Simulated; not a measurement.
# The self-interstitial O_i (8-fold void) in MgO (Fm-3m) at charge −2

Aim: the structure, spin and electronic states of O_i (8-fold void) in MgO (Fm-3m) with charge −2. The model is a cell of 54 host atoms with 1 O put in.

Program: an electronic-structure code. Level of theory: plane-wave PAW DFT, r2SCAN; relaxation and single points of a defect supercell at fixed charge in a uniform background. Results are calculated unless marked as measured.

## 1. Set-up

The cell holds 55 atoms: 27 Mg and 28 O. Its edges and angles: a = 8.925 Å, b = 8.925 Å, c = 8.925 Å, α = 60.0°, β = 60.0°, γ = 60.0°. It derives from MgO (space group Fm-3m). Nearest the centre at fractional (0.250, 0.250, 0.917): O55 at 0.00 Å, Mg25 at 1.82 Å, O2 at 1.82 Å, Mg19 at 1.82 Å, O24 at 1.82 Å, O12 at 1.82 Å, Mg7 at 1.82 Å, Mg29 at 1.82 Å. The cell carries charge −2.

Screening for the image-charge correction: ε∞ = 3.24, ε0 = 10.37, from a response run on this crystal (DFPT, PBEsol) at that run's own cell.

The cell's shortest repeat is 8.9 Å.

## 2. Relaxation, r2SCAN

Each atom starts 0.05 Å or so off its site in a random direction: a symmetric start keeps its symmetry, and would miss off-centre moves and Jahn–Teller distortions. Forces are taken at one point at (¼, ¼, ¼). The cell holds 2 electrons more than the neutral one, with a uniform background that keeps it neutral on the whole.

qm2.relax/input.yaml reads:

```yaml
crystal:
  lattice:
    - [0.0, 6.31124291, 6.31124291]
    - [6.31124291, 0.0, 6.31124291]
    - [6.31124291, 6.31124291, 0.0]
  atoms:
    - { symbol: Mg, position: [0.0, 0.0, 0.0] }
    - { symbol: O, position: [0.16666667, 0.16666667, 0.16666667] }
    - { symbol: Mg, position: [0.0, 0.0, 0.33333333] }
    - { symbol: O, position: [0.16666667, 0.16666667, 0.5] }
    - { symbol: Mg, position: [0.0, 0.0, 0.66666667] }
    - { symbol: O, position: [0.16666667, 0.16666667, 0.83333333] }
    - { symbol: Mg, position: [0.0, 0.33333333, 0.0] }
    - { symbol: O, position: [0.16666667, 0.5, 0.16666667] }
    - { symbol: Mg, position: [0.0, 0.33333333, 0.33333333] }
    - { symbol: O, position: [0.16666667, 0.5, 0.5] }
    - { symbol: Mg, position: [0.0, 0.33333333, 0.66666667] }
    - { symbol: O, position: [0.16666667, 0.5, 0.83333333] }
    - { symbol: Mg, position: [0.0, 0.66666667, 0.0] }
    - { symbol: O, position: [0.16666667, 0.83333333, 0.16666667] }
    - { symbol: Mg, position: [0.0, 0.66666667, 0.33333333] }
    - { symbol: O, position: [0.16666667, 0.83333333, 0.5] }
    - { symbol: Mg, position: [0.0, 0.66666667, 0.66666667] }
    - { symbol: O, position: [0.16666667, 0.83333333, 0.83333333] }
    - { symbol: Mg, position: [0.33333333, 0.0, 0.0] }
    - { symbol: O, position: [0.5, 0.16666667, 0.16666667] }
    - { symbol: Mg, position: [0.33333333, 0.0, 0.33333333] }
    - { symbol: O, position: [0.5, 0.16666667, 0.5] }
    - { symbol: Mg, position: [0.33333333, 0.0, 0.66666667] }
    - { symbol: O, position: [0.5, 0.16666667, 0.83333333] }
    - { symbol: Mg, position: [0.33333333, 0.33333333, 0.0] }
    - { symbol: O, position: [0.5, 0.5, 0.16666667] }
    - { symbol: Mg, position: [0.33333333, 0.33333333, 0.33333333] }
    - { symbol: O, position: [0.5, 0.5, 0.5] }
    - { symbol: Mg, position: [0.33333333, 0.33333333, 0.66666667] }
    - { symbol: O, position: [0.5, 0.5, 0.83333333] }
    - { symbol: Mg, position: [0.33333333, 0.66666667, 0.0] }
    - { symbol: O, position: [0.5, 0.83333333, 0.16666667] }
    - { symbol: Mg, position: [0.33333333, 0.66666667, 0.33333333] }
    - { symbol: O, position: [0.5, 0.83333333, 0.5] }
    - { symbol: Mg, position: [0.33333333, 0.66666667, 0.66666667] }
    - { symbol: O, position: [0.5, 0.83333333, 0.83333333] }
    - { symbol: Mg, position: [0.66666667, 0.0, 0.0] }
    - { symbol: O, position: [0.83333333, 0.16666667, 0.16666667] }
    - { symbol: Mg, position: [0.66666667, 0.0, 0.33333333] }
    - { symbol: O, position: [0.83333333, 0.16666667, 0.5] }
    - { symbol: Mg, position: [0.66666667, 0.0, 0.66666667] }
    - { symbol: O, position: [0.83333333, 0.16666667, 0.83333333] }
    - { symbol: Mg, position: [0.66666667, 0.33333333, 0.0] }
    - { symbol: O, position: [0.83333333, 0.5, 0.16666667] }
    - { symbol: Mg, position: [0.66666667, 0.33333333, 0.33333333] }
    - { symbol: O, position: [0.83333333, 0.5, 0.5] }
    - { symbol: Mg, position: [0.66666667, 0.33333333, 0.66666667] }
    - { symbol: O, position: [0.83333333, 0.5, 0.83333333] }
    - { symbol: Mg, position: [0.66666667, 0.66666667, 0.0] }
    - { symbol: O, position: [0.83333333, 0.83333333, 0.16666667] }
    - { symbol: Mg, position: [0.66666667, 0.66666667, 0.33333333] }
    - { symbol: O, position: [0.83333333, 0.83333333, 0.5] }
    - { symbol: Mg, position: [0.66666667, 0.66666667, 0.66666667] }
    - { symbol: O, position: [0.83333333, 0.83333333, 0.83333333] }
    - { symbol: O, position: [0.25, 0.25, 0.916667] }
  host:
    repeats: [3, 3, 3]
    atoms:
      - { symbol: Mg, position: [0.0, 0.0, 0.0] }
      - { symbol: O, position: [0.5, 0.5, 0.5] }
total_charge: -2
basis:
  ecutwfc: 500
  xc_grid: 2
hamiltonian:
  xc: r2scan
  pseudopotentials: { kind: paw, paw: { folder: soft_1 } }
kpoints:
  mp_grid: { grid: [1, 1, 1], shift: [0.25, 0.25, 0.25] }
scf:
  occupations: { method: fixed }
  max_iter: 80
output:
  forces: true
  charged_corrections:
    epsilon: 3.24
    static_epsilon: 10.37
    defect_position: [0.25, 0.25, 0.916667]
relax:
  f_tol: 0.02
  max_steps: 80
  random_displacement: { amplitude: 0.05, seed: 1718 }
checkpoint:
  write: "../qm2.relax.run"
  compress: false
  write_wavefunctions: true
  write_every: 100000
```

Command:

```console
dft run input.yaml --threads 4 --pin off --max-ram 15073MiB --backend cpu --events-out ev --progress --plain --runs-dir out
```

Numbers of over 12 decimals in the logs are rounded to 6 here.

Output:

```text
[... repeated set-up lines and file paths are left out, and long positions are rounded to six places ...]
Engine: dft, aarch64-unknown-linux-gnu
Pseudopotentials: kind: paw
Pseudopotential: Mg, paw, valence charge 10, recommended cutoff 500 eV (meta_gga), soft_1/Mg.paw
Pseudopotential: O, paw, valence charge 6, recommended cutoff 500 eV (meta_gga), soft_1/O.paw
Functional definition: r2SCAN
  parameter k0 = 0.174
  parameter k1 = 0.065
  parameter a1 = 4.9479
  exchange = r2scan_x(k0 = k0, k1 = k1, a1 = a1)
  correlation = r2scan_c
Crystal: 55 atoms, lattice volume = 502.776 Å³
Basis set: ecut = 500 eV, 12675 PW (Γ), exchange–correlation on 144×144×144 points (8 copies of the dense FFT grid, shifted against one another)
Bands: 275, of which v1, the nominal top of the filled ones, is band 220 counted from 1 (219 counted from 0)
Symmetry: 1 space group operations
k-points: 1
Non-local potential: Mg, projectors of the file, l = 0: 3, l = 1: 2, l = 2: 1
Non-local potential: O, projectors of the file, l = 0: 2, l = 1: 2, l = 2: 1
PAW form: soft (Blöchl's): semilocal exchange-correlation on the pseudo side does not see the compensation charge
PAW frozen core: Mg, regenerated for the run's functional (the file was generated under x = pbe(κ = 0.804, μ = 0.219515), c = pbe(β = 0.066725))
PAW frozen core: O, regenerated for the run's functional (the file was generated under x = pbe(κ = 0.804, μ = 0.219515), c = pbe(β = 0.066725))
PAW one-centre angular grid: Mg, 302 points (default); XC on 224 Gauss nodes
PAW one-centre angular grid: O, 302 points (default); XC on 160 Gauss nodes
Initial density: superposition of atomic densities (chi_scale 0.1, normalization cell, long waves kept (reshape's long-wave potential 0.30 eV rms))
Initial wavefunctions: pseudopotential atomic-orbital guess
Functional: x = r2scan, c = r2scan; τ floored in thin density (d = 2e-4 eV/Å³)
SCF iter   1: F=—  HF=-67972.997515 eV  |F-HF|=—  |Δ(HF+E_count)|=         —  Δρ=7.59e-2  dr2=1.76e1  dr2_τ=2.69e0  ethr=3.10e-3  ⟨swp⟩=4.0  Hψ=795  notcnv=0  defer=53
preconditioner: auto → Resta (q_TF=auto, 2.668 Å⁻¹)  ε∞=3.1  [insulator: Δε(μ)=1.221 eV  Ē_g=16.962 eV  n_scr=168 (ndim 8)  ℏωp=24.8 eV  f_vac=0.000  ε∞_Penn≈3.1]
SCF iter   2: F=—  HF=-67980.672876 eV  |F-HF|=—  |Δ(HF+E_count)|=    7.68e0  Δρ=4.81e-2  dr2=1.01e1  dr2_τ=7.47e-1  ethr=3.10e-3  ⟨swp⟩=3.0  Hψ=497  notcnv=0  defer=46
SCF iter   3: F=—  HF=-67984.895450 eV  |F-HF|=—  |Δ(HF+E_count)|=    4.22e0  Δρ=4.07e-2  dr2=9.17e0  dr2_τ=8.15e-1  ethr=2.31e-3  ⟨swp⟩=2.0  Hψ=408  notcnv=0  defer=53
SCF iter   4: F=—  HF=-67984.424049 eV  |F-HF|=—  |Δ(HF+E_count)|=   4.71e-1  Δρ=2.04e-2  dr2=2.93e0  dr2_τ=1.14e-1  ethr=2.09e-3  ⟨swp⟩=2.0  Hψ=381  notcnv=0  defer=53
SCF iter   5: F=—  HF=-67983.962364 eV  |F-HF|=—  |Δ(HF+E_count)|=   4.62e-1  Δρ=4.98e-3  dr2=1.74e-1  dr2_τ=6.35e-3  ethr=6.67e-4  ⟨swp⟩=2.0  Hψ=381  notcnv=0  defer=53
SCF iter   6: F=—  HF=-67984.017833 eV  |F-HF|=—  |Δ(HF+E_count)|=   5.55e-2  Δρ=1.69e-2  dr2=2.14e0  dr2_τ=7.10e-2  ethr=3.96e-5  ⟨swp⟩=3.0  Hψ=420  notcnv=0  defer=53
SCF iter   7: F=—  HF=-67983.981764 eV  |F-HF|=—  |Δ(HF+E_count)|=   3.61e-2  Δρ=5.33e-3  dr2=2.20e-1  dr2_τ=7.28e-3  ethr=3.96e-5  ⟨swp⟩=3.0  Hψ=320  notcnv=0  defer=53
SCF iter   8: F=—  HF=-67983.964794 eV  |F-HF|=—  |Δ(HF+E_count)|=   1.70e-2  Δρ=2.79e-3  dr2=5.92e-2  dr2_τ=1.13e-3  ethr=3.96e-5  ⟨swp⟩=2.0  Hψ=298  notcnv=0  defer=53
SCF iter   9: F=—  HF=-67983.960563 eV  |F-HF|=—  |Δ(HF+E_count)|=   4.23e-3  Δρ=1.03e-3  dr2=7.38e-3  dr2_τ=1.64e-4  ethr=1.35e-5  ⟨swp⟩=2.0  Hψ=234  notcnv=0  defer=53
SCF iter  10: F=—  HF=-67983.960876 eV  |F-HF|=—  |Δ(HF+E_count)|=   3.13e-4  Δρ=7.34e-4  dr2=4.00e-3  dr2_τ=1.36e-4  ethr=1.68e-6  ⟨swp⟩=2.0  Hψ=314  notcnv=0  defer=52
SCF iter  11: F=—  HF=-67983.960630 eV  |F-HF|=—  |Δ(HF+E_count)|=   2.47e-4  Δρ=2.34e-4  dr2=3.80e-4  dr2_τ=1.45e-5  ethr=9.09e-7  ⟨swp⟩=2.0  Hψ=233  notcnv=0  defer=53
SCF iter  12: F=-67983.960611 eV  HF=-67983.960612 eV  |F-HF|=9.98e-7  |Δ(HF+E_count)|=   1.78e-5  Δρ=2.10e-5  dr2=1.71e-6  dr2_τ=5.64e-7  ethr=2.27e-9  ⟨swp⟩=3.0  Hψ=845  notcnv=0
SCF 1 converged in 12 iterations: F = -67983.960611 eV  dr2 = 1.71e-6
  greatest PAW one-centre occupation: 1.000 electrons in one spin orbital (limit 2), on the Mg atom at site 24 (counted from 0), in its partial waves of l = 0
relax step   1: F+E_penalty+E_count = -67983.96061076 eV  Δ(F+E_penalty+E_count) = +0.000e0 eV  max|allowed force component| = 7.070e0 eV/Å  Δτ_max = 0.0000 Å  (12 SCF iters, dr2 threshold 1.00e-5 eV, accepted)
[... the SCF cycles and remarks between the steps are left out from here to the last step ...]
relax step   2: F+E_penalty+E_count = -67990.35981830 eV  Δ(F+E_penalty+E_count) = -6.399e0 eV  max|allowed force component| = 3.845e0 eV/Å  Δτ_max = 0.1964 Å  (6 SCF iters, dr2 threshold 1.00e-4 eV, accepted)
relax step   3: F+E_penalty+E_count = -67993.13025139 eV  Δ(F+E_penalty+E_count) = -2.770e0 eV  max|allowed force component| = 7.705e-1 eV/Å  Δτ_max = 0.2000 Å  (6 SCF iters, dr2 threshold 1.00e-4 eV, accepted)
relax step   4: F+E_penalty+E_count = -67993.29926847 eV  Δ(F+E_penalty+E_count) = -1.690e-1 eV  max|allowed force component| = 1.036e-1 eV/Å  Δτ_max = 0.0717 Å  (5 SCF iters, dr2 threshold 3.71e-5 eV, accepted)
relax step   5: F+E_penalty+E_count = -67993.30400463 eV  Δ(F+E_penalty+E_count) = -4.736e-3 eV  max|allowed force component| = 3.340e-2 eV/Å  Δτ_max = 0.0111 Å  (5 SCF iters, dr2 threshold 6.71e-7 eV, accepted)
relax step   6: F+E_penalty+E_count = -67993.30415610 eV  Δ(F+E_penalty+E_count) = -1.515e-4 eV  max|allowed force component| = 3.480e-2 eV/Å  Δτ_max = 0.0080 Å  (6 SCF iters, accepted)
SCF iter   1: F=—  HF=-67993.303681 eV  |F-HF|=—  |Δ(HF+E_count)|=         —  Δρ=1.30e-4  dr2=4.18e-5  dr2_τ=8.64e-4  ethr=1.30e-7  ⟨swp⟩=5.0  Hψ=496  notcnv=0  defer=53
SCF iter   2: F=—  HF=-67993.304285 eV  |F-HF|=—  |Δ(HF+E_count)|=   6.04e-4  Δρ=7.41e-5  dr2=1.52e-5  dr2_τ=1.27e-6  ethr=9.50e-9  ⟨swp⟩=2.0  Hψ=488  notcnv=0  defer=46
SCF iter   3: F=—  HF=-67993.304288 eV  |F-HF|=—  |Δ(HF+E_count)|=   3.06e-6  Δρ=1.63e-5  dr2=7.22e-7  dr2_τ=2.19e-7  ethr=3.45e-9  ⟨swp⟩=2.0  Hψ=426  notcnv=0  defer=46
SCF iter   4: F=—  HF=-67993.304288 eV  |F-HF|=—  |Δ(HF+E_count)|=   1.99e-7  Δρ=7.33e-6  dr2=1.28e-7  dr2_τ=1.61e-8  ethr=2.27e-11  ⟨swp⟩=4.0  Hψ=821  notcnv=0
SCF iter   5: F=-67993.304288 eV  HF=-67993.304288 eV  |F-HF|=1.72e-8  |Δ(HF+E_count)|=   6.90e-8  Δρ=2.84e-6  dr2=3.03e-8  dr2_τ=4.31e-9  ethr=2.27e-11  ⟨swp⟩=4.0  Hψ=785  notcnv=0
SCF 7 converged in 5 iterations: F = -67993.304288 eV  dr2 = 3.03e-8
relax step   7: F+E_penalty+E_count = -67993.30428808 eV  Δ(F+E_penalty+E_count) = -1.320e-4 eV  max|allowed force component| = 7.382e-3 eV/Å  Δτ_max = 0.0031 Å  (5 SCF iters, accepted)
NSCF: frozen V_eff on 1 k-points
the band table was solved once a step of the walk had ended and its energy, with any forces and stress, was formed, with the checks that follow a solve (1153 applications of the Hamiltonian). They found nothing against the state; [...]
iter 1 solved again at ethr=6.91e-12 eV; its pass at ethr=3.10e-3 eV (dr2=3.04e-8 eV) is discarded
SCF iter   1: F=—  HF=-67993.304288 eV  |F-HF|=—  |Δ(HF+E_count)|=         —  Δρ=2.84e-6  dr2=3.03e-8  dr2_τ=4.31e-9  ethr=6.91e-12  ⟨swp⟩=1.0  Hψ=766  notcnv=0
SCF iter   2: F=-67993.304288 eV  HF=-67993.304288 eV  |F-HF|=1.44e-9  |Δ(HF+E_count)|=   3.81e-9  Δρ=8.37e-7  dr2=3.13e-9  dr2_τ=6.75e-10  ethr=6.89e-12  ⟨swp⟩=4.0  Hψ=600  notcnv=0
SCF 8 converged in 2 iterations: F = -67993.304288 eV  dr2 = 3.13e-9
NSCF: frozen V_eff on 1 k-points
the band table was solved once a step of the walk had ended and its energy, with any forces and stress, was formed, with the checks that follow a solve (800 applications of the Hamiltonian). They found nothing against the state; [...]
SCF converged after 2 iterations
Free energy (F): -67993.304288 eV
Harris-Foulkes:  -67993.304288 eV  (|F-HF|=1.44e-9)
Internal energy: -67993.304288 eV  (E = F + TS)
E sigma→0 (E₀):  -67993.304288 eV
Fermi energy:    10.505669 eV
--- Per-component energies (eV) ---
  E_band       = -8336.190887
  E_kinetic    = 6832.971838
  E_local      = -46031.727571  (includes V_loc(G=0)·N_el)
  E_nonlocal   = 6720.972312
  E_hartree    = 15344.421673
  E_xc         = -2762.984127
  E_vxc        = -3979.108739  (∫ρ·V_xc dr)
  E_paw        = -12832.766479  (= ΣΔE_a)
  E_vpaw       = -2821.183975  (= ΣTr[D̂ρ^β])
  E_aug_tail   = 0.007652  (compensation charges beyond the density's cutoff)
  E_vtau       = 253.034175  (kinetic-family band-sum trace: ∫τ·v_τ [+ j·A + Jᵃ·Aᵃ] dr)
  E_ewald      = -35262.597615
  E_core_change = -1.601969  (= ΣΔE_core)
  E_smearing   = -0.000000  (= −TS)
  E_closure    = 0.000000  (closes the sum)
  E_deformation_potential = -37.068842  (in the stress; not in F)
  Σ components = -67993.304288   (vs F -67993.304288, Δ=0.00e0)
--- Forces (eV/Å), atoms counted from 1 ---
  atom   1  Mg     0.00050175     0.00072664    -0.00240628
  atom   2  O      0.00172321     0.00184717    -0.00015124
  [... 3 atoms left out ...]
  atom   6  O      0.00653183     0.00490209     0.00516947
  atom   7  Mg     0.00216373     0.00102762     0.00162800
  atom   8  O      0.00113416     0.00169085     0.00079560
  [... 3 atoms left out ...]
  atom  12  O      0.00541847    -0.00015857     0.00305078
  [... 6 atoms left out ...]
  atom  19  Mg     0.00238626     0.00004124     0.00296596
  [... 4 atoms left out ...]
  atom  24  O      0.00040936     0.00066792     0.00178577
  atom  25  Mg     0.00240932     0.00172184     0.00315500
  [... 3 atoms left out ...]
  atom  29  Mg     0.00218591     0.00144226     0.00189041
  [... 25 atoms left out ...]
  atom  55  O     -0.00517542    -0.00276553    -0.00506299
  max |Σ_I F_I| component: 1.40e-2 eV/Å
--- Charged-cell corrections in eV (Makov–Payne, q = -2.000 e, ε = 10.370) ---
  F (periodic)     = -67993.304288  (uncorrected; the corrections below are reported, never added to it)
  E_corr1          = +1.008752  (monopole, q²α_M/2εL)
  F Makov-Payne    = -67992.295536  (F + E_corr1; no measured alignment; for a localised charge, not one spread in a band: unchecked)
  no potential alignment in this run, which stands beside a crystal: run the host's input off dft write-host-input, and read the two finished runs by dft place-levels (neither reads a slab, a wire or a sheet, whose cell leaves a vacuum)
--- Band table (eV) ---
  k-point 0: bands = ["-67.5737", "-67.5695", "-67.5680", "-67.5678", [... 267 left out ...] "21.4077", "21.6328", "21.6330", "21.8032"]
--- Relaxed structure (7 steps of the walk, 7 accepted, 0 SCFs on fresh bases) ---
  F+E_penalty+E_count = -67993.30428808 eV   max|allowed force component| = 7.382e-3 eV/Å
  atoms:
    - { symbol: Mg, position: [4.967743006469754e-6, -0.000765, -0.003381] }
    - { symbol: O, position: [0.147772, 0.146928, 0.224623] }
    [... 3 atoms left out ...]
    - { symbol: O, position: [0.147780, 0.147057, 0.813034] }
    - { symbol: Mg, position: [0.000490, 0.333377, -0.000597] }
    - { symbol: O, position: [0.166994, 0.501242, 0.167271] }
    [... 3 atoms left out ...]
    - { symbol: O, position: [0.147765, 0.558415, 0.813010] }
    [... 6 atoms left out ...]
    - { symbol: Mg, position: [0.334132, -0.000271, -0.000509] }
    [... 4 atoms left out ...]
    - { symbol: O, position: [0.559146, 0.147003, 0.813087] }
    - { symbol: Mg, position: [0.334294, 0.333477, -0.000332] }
    [... 3 atoms left out ...]
    - { symbol: Mg, position: [0.334059, 0.333327, 0.665939] }
    [... 25 atoms left out ...]
    - { symbol: O, position: [0.250836, 0.250114, 0.916343] }
```

The job ended after 90 s (4 threads of Arm Neoverse V1, shared host; peak memory 1.5 GiB).

The steps of the relaxation:

```tsv
step	energy less that of the first step (eV)	largest force component (eV/Å)
1	0.0000	7.0696
2	-6.3992	3.8453
3	-9.1696	0.7705
4	-9.3387	0.1036
5	-9.3434	0.0334
6	-9.3435	0.0348
7	-9.3437	0.0074
```

The atoms that moved most (Å, from the sites as typed, ahead of the random displacement, the mean shift of all atoms taken out):

```tsv
atom	dx	dy	dz	length
O6	-0.247	-0.248	-0.247	0.428
O2	0.246	0.246	-0.248	0.427
O12	0.245	-0.248	0.245	0.426
O24	-0.247	0.245	0.245	0.426
Mg21	0.022	0.009	-0.022	0.033
Mg3	0.022	0.022	-0.010	0.033
Mg17	0.022	-0.010	0.022	0.033
Mg9	0.009	0.022	-0.022	0.033
```

The largest force component ends at 0.0074 eV/Å, within the tolerance of 0.02 eV/Å. The energy fell by 9.34 eV, counted from the randomly displaced start.

Neighbours of O55 at the end:

```tsv
atom	distance (Å)
Mg25	1.823
Mg7	1.824
Mg19	1.825
Mg29	1.825
O2	2.247
O12	2.247
O24	2.247
O6	2.255
```

[end of part 1 of 2]

[Logs are printed without paths, hosts, clocks, repeated set-up lines and the standing remarks that a program may print on its own settings, such as how far it seeks lower states.]

[Hosts, paths, dates, database ids (printed as entryN), source tags and the programs' standing remarks are cut or masked in the printed files.]

[A defect's name tells the site on which it was built; relaxed atoms can leave that site.]

[For some hosts the program warned that the k-mesh of the response run may be too coarse for force constants and the static dielectric constant; such warnings are not shown here.]
